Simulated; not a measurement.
# The AlP/InP superlattice along [001]: levels across the interface, part 3 of 4

Aim: core levels and layer-resolved states across the AlP/InP superlattice along [001]. Spin–orbit coupling is left out of the bands throughout.

DFT, LDA, plane-wave PAW, scalar-relativistic; PAW set soft_1.

So far: Set-up; Relaxing the atoms; Bands by layer.

### Step 3. Bands by layer (continued)

Simulated valence spectra by photon energy, shown to 13 eV, since a deeper line would dwarf them at some energies; the 100 % can be that line's tail at the edge; this run's widths, added to any smearing of the DOS itself: Gaussian 0.15 eV, Lorentzian 0.05 eV. The intensity by binding energy, zero at the valence-band maximum; values in % of the maximum within 13 eV:

```
binding energy (eV)  21.2 eV  150 eV  1486.7 eV  8047.8 eV  9251.7 eV
               -1.0    0.325   0.345      0.191      0.104      0.101
               -0.5    0.574   0.598      0.285      0.151      0.147
                0.0     4.80    4.92       1.76      0.731      0.690
                0.5     33.9    34.3       11.8       5.23       4.97
                1.0     72.4    72.3       25.1       12.5       12.1
                1.5     84.7    84.2       30.2       17.3       16.9
                2.0     96.0    95.4       34.0       20.4       20.0
                2.5     77.9    77.7       30.4       21.7       21.6
                3.0     68.8    69.6       28.5       21.5       21.6
                3.5     41.1    46.0       18.6       14.3       14.5
                4.0     14.8    19.2       11.2       11.7       12.0
                4.5     19.8    25.7       15.4       16.9       17.5
                5.0     39.3    49.6       29.1       33.3       34.6
                5.5     72.9    90.9       56.7       83.6       88.7
                6.0     6.43    7.95       4.99       7.11       7.54
                6.5    0.621   0.830      0.752      0.740      0.762
                7.0    0.338   0.505      0.609      0.477      0.479
                7.5    0.252   0.441      0.651      0.460      0.455
                8.0    0.244   0.507      0.828      0.585      0.574
                8.5    0.361   0.867       1.39       1.07       1.06
                9.0     6.98    16.3       23.6       21.3       21.1
                9.5     24.6    68.7       88.3       86.3       86.2
               10.0     21.9    65.5       76.8       79.2       79.5
               10.5     13.0    35.9       42.4       45.5       45.9
               11.0     7.51    21.9       26.3       29.2       29.6
               11.5        -    9.39       12.3       12.8       13.0
               12.0        -   0.955       3.78       1.60       1.48
               12.5        -    1.10       6.00       2.09       1.86
```

Maxima picked by a test of local sharpness, so broad peaks and shoulders can be missing; peaks within 0.45 eV of a curve's cut are left out. Valence peaks, by row:

```
photon energy (eV)  binding energy (eV)  height (% of the maximum within 13 eV)  main shell  its share (%)
              21.2                9.655                                   27.45        P 3s           41.5
              21.2                5.556                                   74.76        P 3p          82.32
              21.2                3.055                                   69.63        P 3p          77.65
              21.2                2.006                                   96.38        P 3p          81.83
              21.2                1.806                                     100        P 3p          83.24
              21.2                1.306                                   92.17        P 3p           84.6
               150                14.06                                   646.6       In 4d          98.34
               150                9.655                                    81.7        P 3s          82.54
               150                5.556                                   93.18        P 3p          71.21
               150                3.055                                   70.64        P 3p          82.51
               150                1.806                                     100        P 3p          89.75
               150                1.306                                   91.47        P 3p          91.91
              1487                14.06                                    4241       In 4d          99.86
              1487                9.655                                     100        P 3s          73.69
              1487                5.556                                   59.45       In 5s          44.01
              1487                3.055                                   29.16        P 3p          48.03
              1487                2.055                                   34.27        P 3p          58.96
              1487                1.806                                   34.64        P 3p          62.26
              1487                1.355                                   32.25        P 3p          62.31
              8048                14.06                                    1348       In 4d          99.62
              8048                9.655                                     100        P 3s          75.61
              8048                5.556                                   91.92       In 5s          78.72
              8048                3.055                                   22.22       In 5p          32.99
              8048                2.405                                   23.15       In 5p          37.15
              8048                1.355                                   17.68       In 5p          42.97
              9252                14.06                                    1178       In 4d          99.57
              9252                9.655                                     100        P 3s           75.2
              9252                5.556                                   97.83       In 5s          80.67
              9252                3.055                                   22.24       In 5p          33.05
              9252                2.405                                   23.04       In 5p          37.44
              9252                1.355                                    17.2       In 5p           44.3
```

The planar mean, electrostatic potential oscillates, so the rows of the table below give means over windows of 1 Å about each position, cut where the curve ends. Its maxima inside the range that stand out by 2 % of the span (Å: eV): 2.4: -0.219, 4.8: -0.253, 7.3: -0.225, 9.2: -2.43, 10.7: -2.45, 12.0: -2.50, 13.7: -2.49, 15.0: -2.49, 16.5: -2.48, 17.8: -2.46, 19.5: -2.48. Its minima: 1.2: -4.34, 3.6: -4.34, 6.1: -4.34, 8.5: -4.09, 10.0: -4.17, 11.4: -3.74, 12.8: -4.14, 14.3: -3.75, 15.8: -4.16, 17.2: -3.73, 18.6: -4.16, 20.2: -4.09.

From the valence-band maximum. Table of planar mean, electrostatic potential by z; means over each step:

| z (Å) | planar mean, electrostatic potential (eV) |
| --- | --- |
| 0 | -1.44 |
| 1 | -3.95 |
| 2 | -1.62 |
| 3 | -2.69 |
| 4 | -3.30 |
| 5 | -1.14 |
| 6 | -3.99 |
| 7 | -1.41 |
| 8 | -2.96 |
| 9 | -3.09 |
| 10 | -3.74 |
| 11 | -3.08 |
| 12 | -3.02 |
| 13 | -3.68 |
| 14 | -3.18 |
| 15 | -3.02 |
| 16 | -3.55 |
| 17 | -3.27 |
| 18 | -3.08 |
| 19 | -3.39 |
| 20 | -3.63 |
| 21 | -1.84 |

The intensity has structure finer than the step of the table below, so its rows give means over 1 eV, whole bins alone (the curve runs from -16.1 to 1.42 eV). Peaks (eV: height): Al K-beta -9.9: 86.3, -2.1: 100.0; Al K-beta, E along x -9.9: 97.0, -2.2: 105; Al K-beta, E along y -9.9: 97.1, -2.2: 105; Al K-beta, E along z -9.9: 64.8, -5.3: 33.0, -2.0: 92.0; Al L2,3 -10.1: 28.4, -5.4: 99.0.

Shapes are the site's partial DOS without matrix elements, which overweights lines from ligand s bands. Table of intensity by emission energy less the core level's binding energy, zero at the valence-band maximum; means over each step; 7 of 10 lines; values in % of the unpolarised maximum:

```csv
emission energy less the core level's binding energy (eV),Al K-beta,"Al K-beta, E along x","Al K-beta, E along y","Al K-beta, E along z","Al L2,3",P K-beta,"P K-beta, E along x"
-15,0.712,0.771,0.772,0.592,0.00747,0.708,0.707
-14,1.51,1.64,1.65,1.24,0.186,2.46,2.48
-13,1.62,1.75,1.75,1.34,0.00793,0.700,0.712
-12,5.13,5.55,5.56,4.27,2.67,0.708,0.721
-11,30.1,32.7,32.7,25.0,20.7,1.75,1.79
-10,74.7,83.2,83.3,57.7,22.8,2.78,2.82
-9,26.3,27.4,27.4,24.0,1.86,1.79,1.81
-8,4.15,4.38,4.38,3.69,0.0159,1.92,2.00
-7,3.40,3.56,3.56,3.07,0.0298,4.18,4.46
-6,14.5,15.1,15.1,13.3,25.4,26.5,28.9
-5,28.4,28.4,28.4,28.4,62.8,43.1,45.1
-4,39.2,39.6,39.7,38.4,14.0,34.6,35.8
-3,90.4,96.4,96.4,78.5,12.6,69.7,72.3
-2,94.3,98.5,98.4,86.0,8.49,95.8,95.3
-1,47.8,47.3,47.2,48.8,2.93,76.7,70.0
0,9.05,8.97,8.96,9.23,0.188,22.0,19.1
```

Sums over each group's atoms; left-over states aren't shared out by site. Site centres, by row:

```
      group  element  shell  occupied states  centre of occupied part (eV)  centre up to the window's top (eV)
 AlP middle        P     3s            1.367                        -9.321                              -7.046
 AlP middle        P     3p            3.974                        -2.882                              -2.214
 AlP middle       Al     3s           0.8725                        -6.211                              -2.747
 AlP middle       Al     3p            1.729                        -4.947                              -1.683
 InP middle        P     3s            1.402                        -9.213                              -6.805
 InP middle        P     3p            3.824                        -2.825                              -1.903
 InP middle       In     5s            1.057                        -6.215                              -2.907
 InP middle       In     5p            1.693                        -4.601                              -1.944
 InP middle       In     4d            9.976                        -13.95                              -13.93
other atoms       Al     3s            2.609                        -6.247                              -2.823
other atoms       Al     3p             5.18                        -4.976                              -1.761
other atoms        P     3s            8.304                        -9.272                              -6.953
other atoms        P     3p             23.4                        -2.859                               -2.06
other atoms       In     5s            3.175                        -6.201                              -2.904
other atoms       In     5p            5.086                        -4.585                              -1.887
other atoms       In     4d            29.93                        -13.95                              -13.94
```

The spectra weight each projected shell by its atomic cross section (Dirac–Hartree–Slater) and angular factor, for unpolarised light with the analyser at 54.7° from the beam. Broadening, on top of any smearing of the DOS itself: a Gaussian of 0.15 eV and a Lorentzian of 0.05 eV plus 0 times the binding energy (full widths), Fermi edge at 300 K. Curves are cut 10 eV under the photon energy, above any shell that the free atom's threshold puts out of reach, or at the lower edge of the window: 11.2 eV at 21.2 eV, 16.1 eV at 150 eV, 16.1 eV at 1486.7 eV, 16.1 eV at 8047.8 eV and 16.1 eV at 9251.7 eV. Dipole terms alone, which is rough above 3 keV; no background, satellites or final-state effects.

How the area divides among the shells (%):

| shell | 21.2 eV | 150 eV | 1486.7 eV | 8047.8 eV | 9251.7 eV |
| --- | --- | --- | --- | --- | --- |
| Al 3s | 3.1 | 2.4 | 0.8 | 1.8 | 2.0 |
| Al 3p | 2.9 | 3.2 | 0.2 | 0.1 | 0.1 |
| P 3s | 4.7 | 14.9 | 5.8 | 14.6 | 15.8 |
| P 3p | 74.4 | 40.5 | 3.5 | 1.9 | 1.8 |
| In 5s | 0.2 | 1.7 | 1.5 | 10.0 | 11.9 |
| In 5p | 14.8 | 0.8 | 1.1 | 4.1 | 4.5 |
| In 4d | 0.0 | 36.5 | 87.0 | 67.5 | 64.0 |

Cross sections used, in Mb an electron:

```csv
shell,21.2 eV,150 eV,1486.7 eV,8047.8 eV,9251.7 eV
Al 3s,0.15,0.028,3.5e-4,4.3e-6,2.9e-6
Al 3p,0.070,0.018,4.0e-5,1.0e-7,5.9e-8
P 3s,0.075,0.054,7.5e-4,1.1e-5,7.2e-6
P 3p,0.40,0.052,1.6e-4,4.8e-7,2.9e-7
In 5s,0.0079,0.016,5.0e-4,1.9e-5,1.4e-5
In 5p,0.37,0.0050,2.4e-4,4.9e-6,3.4e-6
In 4d,-,0.037,0.0031,1.4e-5,8.1e-6
```

Regions along c: AlP middle from 2.4 to 6.2 Å, InP middle from 12.9 to 16.9 Å.

The largest force component on a free atom is 0.029 eV/Å, so the atoms are at rest for these settings too.

### Step 4. An end member: AlP

System of this step: AlP. The structure is tetragonal, space group I-4m2 (No. 119). The conventional cell has a = 4.144 Å, b = 4.144 Å, c = 5.000 Å, α = 90.00°, β = 90.00°, γ = 90.00°. Nearest to Al lie 4 P at 2.42 Å. Nearest to P lie 4 Al at 2.42 Å. Farther neighbours are not listed.

The pure end member fixes one end of the scale.

Contents of input.yaml:

```yaml
crystal:
  lattice:
    - [4.1443528445, 0.0, 0.0]
    - [0.0, 4.1443528445, 0.0]
    - [0.0, 0.0, 5.0]
  atoms:
    - { symbol: Al, position: [0.0, 0.0, 0.0] }
    - { symbol: P, position: [0.5, 0.0, 0.25] }
    - { symbol: Al, position: [0.5, 0.5, 0.5] }
    - { symbol: P, position: [0.0, 0.5, 0.75] }
kpoints:
  mp_grid: { grid: [8, 8, 6] }
scf:
  occupations: { method: fermi_dirac, width: 0.02 }
  n_extra_bands: 8
hamiltonian:
  xc: lda
  pseudopotentials: { kind: paw, paw: { folder: soft_1 }, xc_functional: pbe }
output:
  forces: true
  stress: true
  write_potential: true
  volumetric_format: []
  dos:
    projected: true
    de: 0.05
    e_range: [-30, 12]
    nscf_kmesh: { grid: [12, 12, 10] }
```

Command:

```
$ dft run input.yaml --threads 4 --pin off --max-ram 11264MiB --backend cpu --events-out ev --progress --plain --runs-dir out
```

Numbers of over 12 decimals in the logs are rounded to 6 here.

What it wrote:

```text
[...]
Crystal: 4 atoms, lattice volume = 85.878 Å³
Basis set: ecut = 420 eV, 1665 PW (Γ)
Bands: 16, of which v1, the nominal top of the filled ones, is band 8 counted from 1 (7 counted from 0)
Symmetry: 16 space group operations
[...]
k-points: 60 of 384 (time reversal used)
[...]
SCF iter   1: F=—  HF=-2480.420471 eV  |F-HF|=—  |Δ(HF+E_count)|=         —  Δρ=4.14e-2  dr2=2.02e0  ethr=3.10e-3  ⟨swp⟩=7.2  Hψ=7091  notcnv=0
[...]
SCF iter   6: F=-2479.739965 eV  HF=-2479.739965 eV  |F-HF|=3.73e-8  |Δ(HF+E_count)|=   1.83e-7  Δρ=7.36e-6  dr2=5.65e-8  ethr=6.25e-10  ⟨swp⟩=17.4  Hψ=8296  notcnv=0
SCF 1 converged in 6 iterations: F = -2479.739965 eV  dr2 = 5.65e-8
[...]
SCF converged after 6 iterations
Free energy (F): -2479.739965 eV
[...]
Internal energy: -2479.739965 eV  (E = F + TS)
E sigma→0 (E₀):  -2479.739965 eV
Fermi energy:    5.153690 eV
[...]
--- Stress (GPa, compression-positive) ---
       -8.662176       0.000000      -0.000000
        0.000000      -8.662176      -0.000000
       -0.000000      -0.000000      -0.959386
  P = ⅓ Tr σ = -6.0946 GPa (-60.946 kbar)
--- Band table (eV; the first three rows and the last of 60) ---
  k-point 0: bands = [... 4 lower, 1.7427, 4.2109, 4.2109, 4.7823, 5.5396, 5.7786, 6.8806, 8.7425, ... 4 higher]
  k-point 1: bands = [... 4 lower, 1.8572, 3.9471, 3.9471, 4.0428, 5.5522, 6.2775, 7.6246, 8.3346, ... 4 higher]
  k-point 2: bands = [... 4 lower, 2.1916, 2.8794, 3.3527, 3.3527, 5.8873, 7.3550, 7.3756, 8.7129, ... 4 higher]
  k-point 59: bands = [... 4 lower, 1.3402, 1.3402, 1.6789, 1.6789, 9.6718, 9.6718, 10.8490, 10.8490, ... 4 higher]
```

The job ended after 5.2 s (4 threads of Intel Xeon Platinum 8259CL at 2.50GHz (Skylake/Cascade Lake), shared host; peak memory 0.46 GiB).

This step gave:

```
free energy                                    : -2479.7400 eV
Fermi energy                                   : 5.154 eV
symmetry operations                            : 16
pressure                                       : -6.095 GPa
gap on the k-mesh                              : 0.7574 eV
share of occupied states in no projected shell : 0.007 of the occupied states in the window
```

From the valence-band maximum. Planar mean, electrostatic potential against z:

| z (Å) | planar mean, electrostatic potential (eV) |
| --- | --- |
| 0.00 | -0.104 |
| 0.28 | -0.809 |
| 0.42 | -1.44 |
| 0.69 | -2.97 |
| 0.97 | -3.88 |
| 1.11 | -4.12 |
| 1.39 | -4.12 |
| 1.67 | -3.52 |
| 1.81 | -2.97 |
| 2.08 | -1.44 |
| 2.36 | -0.313 |
| 2.50 | -0.104 |
| 2.78 | -0.809 |
| 3.06 | -2.20 |
| 3.19 | -2.97 |
| 3.47 | -3.88 |
| 3.75 | -4.21 |
| 3.89 | -4.12 |
| 4.17 | -3.52 |
| 4.44 | -2.20 |
| 4.58 | -1.44 |
| 4.86 | -0.313 |

The spectra weight each projected shell by its atomic cross section (Dirac–Hartree–Slater) and angular factor, for linear light with the analyser at 10° from the polarisation. Broadening, on top of any smearing of the DOS itself: a Gaussian of 0.15 eV and a Lorentzian of 0.2 eV plus 0.05 times the binding energy (full widths), Fermi edge at 20 K. Curves are cut 10 eV under the photon energy, above any shell that the free atom's threshold puts out of reach, or at the lower edge of the window: 11.2 eV at 21.2 eV, 13.1 eV at 100 eV, 13.1 eV at 1486.7 eV and 13.1 eV at 5414.7 eV. Dipole terms alone, which is rough above 3 keV; no background, satellites or final-state effects.

How the area divides among the shells (%):

```csv
shell,21.2 eV,100 eV,1486.7 eV,5414.7 eV
Al 3s,8.0,8.0,16.9,19.4
Al 3p,1.9,10.2,2.5,0.6
P 3s,6.0,23.1,56.5,72.9
P 3p,84.1,58.7,24.1,7.0
```

Cross sections used, in Mb an electron:

| shell | 21.2 eV | 100 eV | 1486.7 eV | 5414.7 eV |
| --- | --- | --- | --- | --- |
| Al 3s | 0.15 | 0.053 | 3.5e-4 | 1.3e-5 |
| Al 3p | 0.070 | 0.040 | 4.0e-5 | 4.4e-7 |
| P 3s | 0.075 | 0.097 | 7.5e-4 | 3.1e-5 |
| P 3p | 0.40 | 0.10 | 1.6e-4 | 2.0e-6 |

[end of part 3 of 4]

[Logs are printed without paths, hosts, clocks, repeated set-up lines and the standing remarks that a program may print on its own settings, such as how far it seeks lower states.]

[Hosts, paths, dates, database ids (printed as entryN), source tags and the programs' standing remarks are cut or masked in the printed files.]

[Maps of the electrostatic potential energy from the program leave out the sawtooth potential of an applied field or a dipole correction, so their vacuum need not be flat; work functions include it.]
